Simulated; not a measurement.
**How well the gap of SrHfO3 (P4mm) can be computed**

Wanted: the gap of SrHfO3 (P4mm) by functionals, hybrids and G0W0, carried to the basis limit, with what remains uncertain.

Main program and level: unnamed code; density functionals, hybrids, G0W0, plane waves, PAW.

### Step 1. Starting point

It takes space group P4mm (No. 99, tetragonal). The conventional cell has a = 4.138 Å, b = 4.138 Å, c = 4.147 Å, α = 90.00°, β = 90.00°, γ = 90.00°. Nearest to Sr lie 12 O at 2.82 to 3.05 Å. Hf has 6 O at 2.04 to 2.10 Å nearest. O has 2 Hf at 2.07 Å and 4 Sr at 2.82 to 3.05 Å nearest. O has 2 Hf at 2.04 to 2.10 Å and 4 Sr at 2.93 Å nearest. Farther neighbours and most contacts between anions are not listed.

The cell and positions are those that the Materials Project relaxed with its own functionals (PBE, PBE+U or r2SCAN), kept fixed. Spin-orbit coupling is left out unless a step names it.

### Step 2. LDA bands

The cheap functional maps the bands first; the places of the edges decide which points the dearer methods must see.

This step: DFT, LDA, plane waves, PAW; PAW set soft_1.

Input file input.yaml:

```yaml
crystal:
  lattice:
    - [4.138109, 0.0, 0.0]
    - [0.0, 4.138109, 0.0]
    - [0.0, 0.0, 4.146736]
  atoms:
    - { symbol: Sr, position: [0.5, 0.5, 0.514816] }
    - { symbol: Hf, position: [0.0, 0.0, 0.992819] }
    - { symbol: O, position: [0.5, 0.0, 0.975217] }
    - { symbol: O, position: [0.0, 0.5, 0.975217] }
    - { symbol: O, position: [0.0, 0.0, 0.485932] }
kpoints:
  mp_grid: { grid: [6, 6, 6] }
  band_path:
    path:
      - [[0.0, 0.0, 0.0], [0.0, 0.5, 0.0], [0.5, 0.5, 0.0], [0.0, 0.0, 0.0], [0.0, 0.0, 0.5], [0.0, 0.5, 0.5], [0.5, 0.5, 0.5], [0.0, 0.0, 0.5]]
      - [[0.0, 0.5, 0.0], [0.0, 0.5, 0.5]]
      - [[0.5, 0.5, 0.0], [0.5, 0.5, 0.5]]
    npoints: 10
hamiltonian:
  xc: lda
  pseudopotentials: { kind: paw, paw: { folder: soft_1 }, xc_functional: pbe }
scf:
  occupations: { method: fermi_dirac, width: 0.02 }
  n_extra_bands: 5
output:
  eigenvalues: true
  write_density: true
  write_potential: true
  elf: true
  volumetric_format: npy
```

Started as:

```bash
$ dft run input.yaml --threads 3 --pin off --max-ram 92160MiB --backend cuda --events-out ev --progress --plain --runs-dir out --devices 1 --max-vram 13GiB
```

Numbers of over 12 decimals in the logs are rounded to 6 here.

What it wrote:

```text
scf.n_extra_bands = 5 over 27 filled bands (N_el = 54.0): the run solves 32 bands
GPUs: using 1 of 1 available (devices: 1).
Engine: dft, x86_64-unknown-linux-gnu
Pseudopotentials: kind: paw
Pseudopotential: Sr, paw, valence charge 10, recommended cutoff 420 eV (normal), soft_1/Sr.paw
Pseudopotential: Hf, paw, valence charge 26, recommended cutoff 420 eV (normal), soft_1/Hf.paw
Pseudopotential: O, paw, valence charge 6, recommended cutoff 420 eV (normal), soft_1/O.paw
Functional definition: SPW92
  exchange = slater_x
  correlation = pw_c
device memory: the entry about to start is reckoned to put 1.9 GiB on a device that reports 47.7 GiB free (of which the cap on the GPU budget leaves the run 13.0 GiB)
GPU FFT provider: cuFFT
GPU libraries: cuBLAS 13.8.2, cuFFT 12.4.0, cuSOLVER 12.3.4
Crystal: 5 atoms, lattice volume = 71.008 Å³
Basis set: ecut = 420 eV, 1357 PW (Γ)
Bands: 32, of which v1, the nominal top of the filled ones, is band 27 counted from 1 (26 counted from 0)
Symmetry: 8 space group operations
Space group: P4mm (ITA 99), of the structure as read, at distance tolerance 4.1e-5 Å
k-points: 40 of 216 (time reversal used)
Non-local potential: Sr, projectors of the file, l = 0: 3, l = 1: 2, l = 2: 2
Non-local potential: Hf, projectors of the file, l = 0: 3, l = 1: 2, l = 2: 2, l = 3: 3
Non-local potential: O, projectors of the file, l = 0: 2, l = 1: 2, l = 2: 1
PAW form: soft (Blöchl's): semilocal exchange-correlation on the pseudo side does not see the compensation charge
PAW frozen core: Sr, regenerated for the run's functional, and the local potential with it (the file was generated under x = pbe(κ = 0.804, μ = 0.219515), c = pbe(β = 0.066725))
PAW frozen core: Hf, regenerated for the run's functional, and the local potential with it (the file was generated under x = pbe(κ = 0.804, μ = 0.219515), c = pbe(β = 0.066725))
PAW frozen core: O, regenerated for the run's functional, and the local potential with it (the file was generated under x = pbe(κ = 0.804, μ = 0.219515), c = pbe(β = 0.066725))
PAW one-centre angular grid: Sr, 110 points (default); XC on 64 Gauss nodes
PAW one-centre angular grid: Hf, 590 points (default); XC on 64 Gauss nodes
PAW one-centre angular grid: O, 110 points (default); XC on 64 Gauss nodes
Initial density: superposition of atomic densities (chi_scale 0.1, normalization cell, long waves kept (reshape's long-wave potential 0.00 eV rms))
Initial wavefunctions: pseudopotential atomic-orbital guess
GPU buffer pool allocated for 27000 grid points (all kernels)
GPU transforms: local potential and band sums: pruned to the plane-wave sphere, on 27×27×27
Functional: x = slater, c = lda
SCF iter   1: F=—  HF=-20598.502620 eV  |F-HF|=—  |Δ(HF+E_count)|=         —  Δρ=9.30e-2  dr2=5.12e0  ethr=3.10e-3  ⟨swp⟩=8.9  Hψ=6397  notcnv=0
preconditioner: auto → Resta (q_TF=auto, 2.607 Å⁻¹)  ε∞=4.8  [insulator: Δε(μ)=2.079 eV  Ē_g=15.088 eV  σ=0.020 eV  W_gap=1.00  n_scr=18 (ndim 8)  ℏωp=29.2 eV  f_vac=0.000  D(μ)=0.00/eV (n_scr^D=0)  ε∞_Penn≈4.8]
SCF iter   2: F=—  HF=-20597.318691 eV  |F-HF|=—  |Δ(HF+E_count)|=    1.18e0  Δρ=3.42e-2  dr2=7.40e-1  ethr=3.10e-3  ⟨swp⟩=3.1  Hψ=2972  notcnv=0  defer=40
SCF iter   3: F=—  HF=-20597.123081 eV  |F-HF|=—  |Δ(HF+E_count)|=   1.96e-1  Δρ=1.84e-2  dr2=2.18e-1  ethr=1.37e-3  ⟨swp⟩=2.0  Hψ=2081  notcnv=0  defer=40
SCF iter   4: F=—  HF=-20597.075914 eV  |F-HF|=—  |Δ(HF+E_count)|=   4.72e-2  Δρ=5.92e-3  dr2=1.48e-2  ethr=4.03e-4  ⟨swp⟩=3.0  Hψ=2652  notcnv=0  defer=40
SCF iter   5: F=—  HF=-20597.078971 eV  |F-HF|=—  |Δ(HF+E_count)|=   3.06e-3  Δρ=2.14e-3  dr2=3.10e-3  ethr=2.73e-5  ⟨swp⟩=2.4  Hψ=2436  notcnv=0  defer=40
SCF iter   6: F=—  HF=-20597.077610 eV  |F-HF|=—  |Δ(HF+E_count)|=   1.36e-3  Δρ=4.43e-4  dr2=1.43e-4  ethr=5.74e-6  ⟨swp⟩=2.0  Hψ=2468  notcnv=0  defer=40
SCF iter   7: F=—  HF=-20597.077697 eV  |F-HF|=—  |Δ(HF+E_count)|=   8.66e-5  Δρ=1.69e-4  dr2=2.01e-5  ethr=2.65e-7  ⟨swp⟩=2.0  Hψ=2320  notcnv=0  defer=40
SCF iter   8: F=—  HF=-20597.077900 eV  |F-HF|=—  |Δ(HF+E_count)|=   2.02e-4  Δρ=6.08e-5  dr2=2.57e-6  ethr=3.73e-8  ⟨swp⟩=2.0  Hψ=2227  notcnv=0  defer=40
SCF iter   9: F=—  HF=-20597.077900 eV  |F-HF|=—  |Δ(HF+E_count)|=   1.93e-7  Δρ=5.72e-5  dr2=1.82e-6  ethr=4.75e-9  ⟨swp⟩=2.0  Hψ=2094  notcnv=0  defer=40
SCF iter  10: F=-20597.077899 eV  HF=-20597.077899 eV  |F-HF|=1.60e-8  |Δ(HF+E_count)|=   3.83e-7  Δρ=9.32e-6  dr2=4.97e-8  ethr=1.85e-10  ⟨swp⟩=9.2  Hψ=5065  notcnv=0
SCF 1 converged in 10 iterations: F = -20597.077899 eV  dr2 = 4.97e-8
[...]
device memory: the entry about to start is reckoned to put 2.7 GiB on a device that reports 52.3 GiB free (of which the cap on the GPU budget leaves the run 13.0 GiB)
NSCF: frozen V_eff on 93 k-points, pencils in batches of 32, up to order 144
SCF converged after 10 iterations
Free energy (F): -20597.077899 eV
Harris-Foulkes:  -20597.077899 eV  (|F-HF|=1.60e-8)
Internal energy: -20597.077899 eV  (E = F + TS)
E sigma→0 (E₀):  -20597.077899 eV
Fermi energy:    11.559495 eV
--- Per-component energies (eV) ---
  E_band       = -186.792703
  E_kinetic    = 1140.064154
  E_local      = -9608.721110  (includes V_loc(G=0)·N_el)
  E_nonlocal   = 478.511797
  E_hartree    = 4368.954266
  E_xc         = -649.432341
  E_vxc        = -682.478760  (∫ρ·V_xc dr)
  E_paw        = -10506.126242  (= ΣΔE_a)
  E_vpaw       = -252.073398  (= ΣTr[D̂ρ^β])
  E_aug_tail   = 0.002434  (compensation charges beyond the density's cutoff)
  E_ewald      = -5823.372846
  E_core_change = 3.041987  (= ΣΔE_core)
  E_smearing   = -0.000000  (= −TS)
  E_closure    = 0.000000  (closes the sum)
  Σ components = -20597.077899   (vs F -20597.077899, Δ=0.00e0)
--- Band table (eV; the first three rows and the last of 40) ---
  k-point 0: bands = [... 23 lower, 8.7714, 9.4893, 9.4893, 9.5126, 13.3495, 13.4279, 13.4279, 14.0693, ... 1 higher]
  k-point 1: bands = [... 23 lower, 8.5766, 8.7290, 9.4182, 9.4182, 13.4600, 14.0499, 14.0499, 14.6427, ... 1 higher]
  k-point 2: bands = [... 23 lower, 8.0303, 8.2611, 9.3381, 9.3381, 13.7187, 15.3349, 15.3349, 15.6387, ... 1 higher]
  k-point 39: bands = [... 23 lower, 6.3021, 9.7123, 9.7380, 9.7380, 15.8637, 15.8637, 15.8800, 17.4412, ... 1 higher]
```

It took 7.1 s on 1 × NVIDIA H100 80GB HBM3 (shared by 6 runs) with 3 threads of AMD EPYC 7R13 (Zen 3), shared host; peak memory 0.94 GiB.

This step gave:

| Quantity | Value |
| --- | --- |
| filled bands | 27 |
| gap | 3.611 eV |
| valence top at | A |
| conduction bottom at | Γ |
| least direct gap | 3.837 eV |

The gap is indirect, with the least direct gap 0.23 eV higher.

The electronic bands at the labelled points (eV, zero at the top of the highest nominally filled band):

```tsv
point	band 24	band 25	band 26	band 27	band 28	band 29	band 30	band 31
Γ	-0.97	-0.25	-0.25	-0.23	3.61	3.69	3.69	4.33
halfway	-1.44	-1.29	-0.39	-0.36	3.90	4.84	4.89	5.43
X	-2.00	-1.57	-0.46	-0.43	4.20	6.04	6.32	6.55
halfway	-1.61	-1.27	-0.73	-0.54	5.26	6.22	6.38	7.07
M	-1.37	-1.37	-0.91	-0.09	6.29	6.29	6.65	6.87
halfway	-1.49	-1.18	-0.64	-0.60	5.04	5.05	5.30	6.19
Γ	-0.97	-0.25	-0.25	-0.23	3.61	3.69	3.69	4.33
halfway	-1.48	-1.33	-0.37	-0.37	3.84	4.93	4.93	5.43
Z	-1.95	-1.62	-0.43	-0.43	4.14	6.36	6.40	6.40
halfway	-1.63	-1.30	-0.74	-0.51	5.26	6.35	6.35	6.91
R	-1.40	-1.39	-0.91	-0.06	6.31	6.34	6.58	6.88
halfway	-2.53	-0.57	-0.55	-0.03	6.24	6.41	6.54	7.37
A	-3.44	-0.03	0.00	0.00	6.13	6.13	6.14	7.70
halfway	-2.40	-0.80	-0.67	-0.42	5.74	6.27	6.74	7.21
Z	-1.95	-1.62	-0.43	-0.43	4.14	6.36	6.40	6.40
jump to X	-2.00	-1.57	-0.46	-0.43	4.20	6.04	6.32	6.55
halfway	-1.63	-1.29	-0.75	-0.51	5.30	6.27	6.30	6.97
R	-1.40	-1.39	-0.91	-0.06	6.31	6.34	6.58	6.88
jump to M	-1.37	-1.37	-0.91	-0.09	6.29	6.29	6.65	6.87
halfway	-2.56	-0.55	-0.55	-0.06	6.39	6.39	6.41	7.41
A	-3.44	-0.03	0.00	0.00	6.13	6.13	6.14	7.70
```

ELF in the ac plane at fractional y = 0.000, with atoms of Hf and O within 0.2 Å of it. It is the smooth field of the valence electrons, not physical close to the nuclei.

Ten even steps from '_' (0.02) to '@' (0.85), each cell a mean:
```
@@@@##--++@@**==%%@@--==@@@@
@@@@++..++@@%%%%@@%%--::##@@
++==..__--##%%@@%%**..__::==
::::..__..--****++--__....::
%%%%**--____..::..__..==##%%
%%@@%%**..__________--##@@@@
==##@@##--________..++%%@@**
++%%@@##--________..++%%@@##
@@@@%%**..__________--**@@@@
****++::____..::..__..--++**
::::..__..--****++--____..::
##**--..--##%%@@%%**....==**
@@@@##::==@@@@%%@@%%::--%%@@
@@@@%%--++@@**==%%@@--==@@@@
```
Columns run along a (4.1 Å), rows up along c (4.1 Å). Atoms in or near the plane, at fractional coordinates: Hf at (0.00, 0.99), O at (0.50, 0.98), O at (0.00, 0.49).

Electrostatic potential energy in the ac plane at fractional y = 0.000, with atoms of Hf and O within 0.2 Å of it. With pseudopotentials it is smooth inside the atoms' cores, unlike the true potential.

Values in eV, 14 rows by 14 columns, each cell a mean:
```
-11 -18 -20  -6   4 -13 -29 -30 -25  -7   4 -10 -22 -16
-21 -22 -14   0   8  -1 -20 -24 -14   4   6  -4 -19 -22
-13 -10   0   7  12  13   8   5  11  13  11   5  -4 -11
  2   4   8  11  14  15  15  14  15  14  13  10   6   3
 -3   3  12  14  15  15  15  15  15  15  14  13   9   1
-24 -17   7  14  15  15  15  15  15  15  15  14  -2 -19
-30 -27  -4  14  15  15  14  14  14  15  15  12 -16 -28
-30 -26  -2  14  15  15  14  14  14  15  15  13 -14 -27
-19 -11   9  14  15  15  15  15  15  15  15  14   2 -14
  1   5  11  13  14  15  15  15  15  15  14  13   9   4
 -5  -2   4   9  13  14  15  15  15  14  12   8   2  -4
-20 -17  -6   4  11  13   9   6  11  13   9   2 -11 -18
-17 -21 -18  -3   8  -1 -20 -23 -14   4   5  -7 -21 -20
 -6 -15 -21  -7   4 -13 -28 -30 -25  -7   3 -11 -22 -13
```
Columns run along a (4.1 Å; values clipped at the 3rd and 97th percentile), rows up along c (4.1 Å). Atoms in or near the plane, at fractional coordinates: Hf at (0.00, 0.99), O at (0.50, 0.98), O at (0.00, 0.49).

### Step 3. LDA+SOC

Spin-orbit coupling can split or shift the edges; a non-collinear run measures by how much.

This step: DFT, LDA with spin-orbit coupling, plane waves, PAW; PAW set soft_1.

input.yaml, the sections that differ from step 2:

```yaml
kpoints:
  mp_grid: { grid: [6, 6, 6] }
  band_path:
    path:
      - [0.0, 0.0, 0.0]
      - [0.0, 0.5, 0.0]
      - [0.5, 0.5, 0.0]
      - [0.0, 0.0, 0.5]
      - [0.0, 0.5, 0.5]
      - [0.5, 0.5, 0.5]
    npoints: 1
hamiltonian:
  xc: lda
  pseudopotentials: { kind: paw_fr, paw: { folder: soft_1 }, xc_functional: pbe }
scf:
  occupations: { method: fixed }
  n_extra_bands: 10
magnetization:
  noncollinear: true
  spin_orbit: true
# crystal, output: as in step 2
```

What it wrote:

```text
[...]
GPUs: using 1 of 1 available (devices: 1).
[...]
non-collinear run that drives no moment, with spin-orbit: no starting moment large enough to seed its density (crystal.atoms[].spin), no starting occupations that ask for one, no magnetisation constraint and no magnetic field, so the semilocal B_xc is pinned to zero
[...]
GPU FFT provider: cuFFT
[...]
k-point 0: bands = [... 50 lower, 9.5749, 9.5749, 9.5931, 9.5931, 13.2849, 13.2849, 13.3385, 13.3385, ... 6 higher]
  k-point 1: bands = [... 50 lower, 9.3365, 9.3365, 9.5167, 9.5167, 13.4363, 13.4363, 13.9612, 13.9612, ... 6 higher]
  k-point 2: bands = [... 50 lower, 9.2285, 9.2285, 9.4525, 9.4525, 13.7055, 13.7055, 15.2370, 15.2370, ... 6 higher]
  k-point 39: bands = [... 50 lower, 9.7269, 9.7269, 9.7359, 9.7359, 15.8123, 15.8123, 15.8766, 15.8766, ... 6 higher]
[key lines of the parts left out:]
SCF converged after 11 iterations
Magnetization: |M| = 0.0000 μB,  M = (+0.0000, +0.0000, +0.0000) μB
Free energy (F): -20615.482241 eV
Fermi energy:    9.735860 eV
```

The job ended after 12 s (1 × NVIDIA H100 80GB HBM3 (shared by 6 runs) with 3 threads; peak memory 1.1 GiB; 12 s of CPU time).

This step gave:

| Item | Value |
| --- | --- |
| gap | 3.549 eV |
| valence top at | A |
| conduction bottom at | Γ |
| least direct gap | 3.692 eV |

The gap stands −0.06 eV against LDA.

### Step 4. HSE06

HSE06 mixes in a quarter of exact exchange at short range. Exchange couples all pairs of k points, which makes a full band path dear, so levels are read on the mesh and at chosen points.

This step: DFT, HSE06, plane waves, PAW; PAW set soft_1.

input.yaml, as its differences from that of step 3:

```diff
@@ -12,3 +12,3 @@
 kpoints:
-  mp_grid: { grid: [6, 6, 6] }
+  mp_grid: { grid: [4, 4, 4] }
   band_path:
@@ -23,15 +23,8 @@
 hamiltonian:
-  xc: lda
-  pseudopotentials: { kind: paw_fr, paw: { folder: soft_1 }, xc_functional: pbe }
+  xc: hse06
+  pseudopotentials: { kind: paw, paw: { folder: soft_1 } }
 scf:
   occupations: { method: fixed }
-  n_extra_bands: 10
-magnetization:
-  noncollinear: true
-  spin_orbit: true
+  n_extra_bands: 5
 output:
   eigenvalues: true
-  write_density: true
-  write_potential: true
-  elf: true
-  volumetric_format: npy
```

What it wrote:

```text
[...]
GPUs: using 1 of 1 available (devices: 1).
[...]
davidson cushion auto → on  (no smearing: the cushion is to keep the highest requested band from converging to the state above it; pin scf.eigensolver.cushion to override)
[...]
GPU FFT provider: cuFFT
GPU libraries: cuBLAS 13.8.2, cuFFT 12.4.0, cuSOLVER 12.3.4
Crystal: 5 atoms, lattice volume = 71.008 Å³
Basis set: ecut = 420 eV, 1357 PW (Γ)
[...]
Fermi energy:    9.099666 eV
[...]
--- Band table (eV; the first three rows and the last of 18) ---
  k-point 0: bands = [... 23 lower, 8.0540, 8.7643, 8.7643, 8.7817, 14.4296, 14.5055, 14.5055, 15.1578, ... 1 higher]
  k-point 1: bands = [... 23 lower, 7.5624, 7.7133, 8.6368, 8.6368, 14.6807, 15.7890, 15.7890, 16.2842, ... 1 higher]
  k-point 2: bands = [... 23 lower, 7.0501, 7.4270, 8.5642, 8.5642, 15.0025, 17.2587, 17.3903, 17.3903, ... 1 higher]
  k-point 17: bands = [... 23 lower, 5.4690, 9.0737, 9.0997, 9.0997, 16.9497, 16.9497, 16.9684, 18.7817, ... 1 higher]
[key lines of the parts left out:]
Free energy (F): -20980.300247 eV
```

Elapsed: 21 s, on 1 × NVIDIA H100 80GB HBM3 (shared by 6 runs) with 3 threads; peak memory 1.2 GiB; 18 s of CPU time.

This step gave:

| Item | Value |
| --- | --- |
| gap | 5.330 eV |
| valence top at | A |
| conduction bottom at | Γ |
| least direct gap | 5.648 eV |

The gap stands +1.72 eV against LDA.

### Step 5. PBE0

PBE0 keeps its quarter of exact exchange at all distances, which suits crystals with ε∞ near 4 best.

This step: DFT, PBE0, plane waves, PAW; PAW set soft_1.

input.yaml, as its differences from that of step 4:

```diff
@@ -23,3 +23,3 @@
 hamiltonian:
-  xc: hse06
+  xc: pbe0
   pseudopotentials: { kind: paw, paw: { folder: soft_1 } }
@@ -30 +30,5 @@
   eigenvalues: true
+  write_density: true
+  write_potential: true
+  elf: true
+  volumetric_format: npy
```

What it wrote:

```text
[...]
GPUs: using 1 of 1 available (devices: 1).
[...]
GPU FFT provider: cuFFT
GPU libraries: cuBLAS 13.8.2, cuFFT 12.4.0, cuSOLVER 12.3.4
Crystal: 5 atoms, lattice volume = 71.008 Å³
Basis set: ecut = 420 eV, 1357 PW (Γ)
Bands: 32, of which v1, the nominal top of the filled ones, is band 27 counted from 1 (26 counted from 0)
Symmetry: 8 space group operations
[...]
k-points: 18 of 64 (time reversal used)
[...]
Fermi energy:    8.705480 eV
[...]
--- Band table (eV; the first three rows and the last of 18) ---
  k-point 0: bands = [... 23 lower, 7.6649, 8.3777, 8.3777, 8.3947, 14.7917, 14.8679, 14.8679, 15.4915, ... 1 higher]
  k-point 1: bands = [... 23 lower, 7.1631, 7.3126, 8.2482, 8.2482, 15.0449, 16.1652, 16.1652, 16.6340, ... 1 higher]
  k-point 2: bands = [... 23 lower, 6.6407, 7.0163, 8.1743, 8.1743, 15.3696, 17.6263, 17.7812, 17.7812, ... 1 higher]
  k-point 17: bands = [... 23 lower, 5.0504, 8.6796, 8.7055, 8.7055, 17.3172, 17.3172, 17.3357, 19.1577, ... 1 higher]
[key lines of the parts left out:]
Free energy (F): -20978.087187 eV
```

The job ended after 19 s (1 × NVIDIA H100 80GB HBM3 (shared by 6 runs) with 3 threads; peak memory 1.2 GiB).

This step gave:

- gap: 6.086 eV
- valence top at: A
- conduction bottom at: Γ
- least direct gap: 6.397 eV

The gap stands +2.47 eV against LDA.

(Part 1 of 3 ends here.)

[Paths, hosts, dates, memory and timing lines, banners, echoed tables and standing remarks are left out of the program output.]

[Logs are printed without paths, hosts, clocks, repeated set-up lines and the standing remarks that a program may print on its own settings, such as how far it seeks lower states.]

[Runs of the session that timed out or met a known fault of the program may be left out.]

[Cells called generated may have been cut or substituted from an entry of the Crystallography Open Database or the Materials Project.]

[Hosts, paths, dates, database ids (printed as entryN), source tags and the programs' standing remarks are cut or masked in the printed files.]
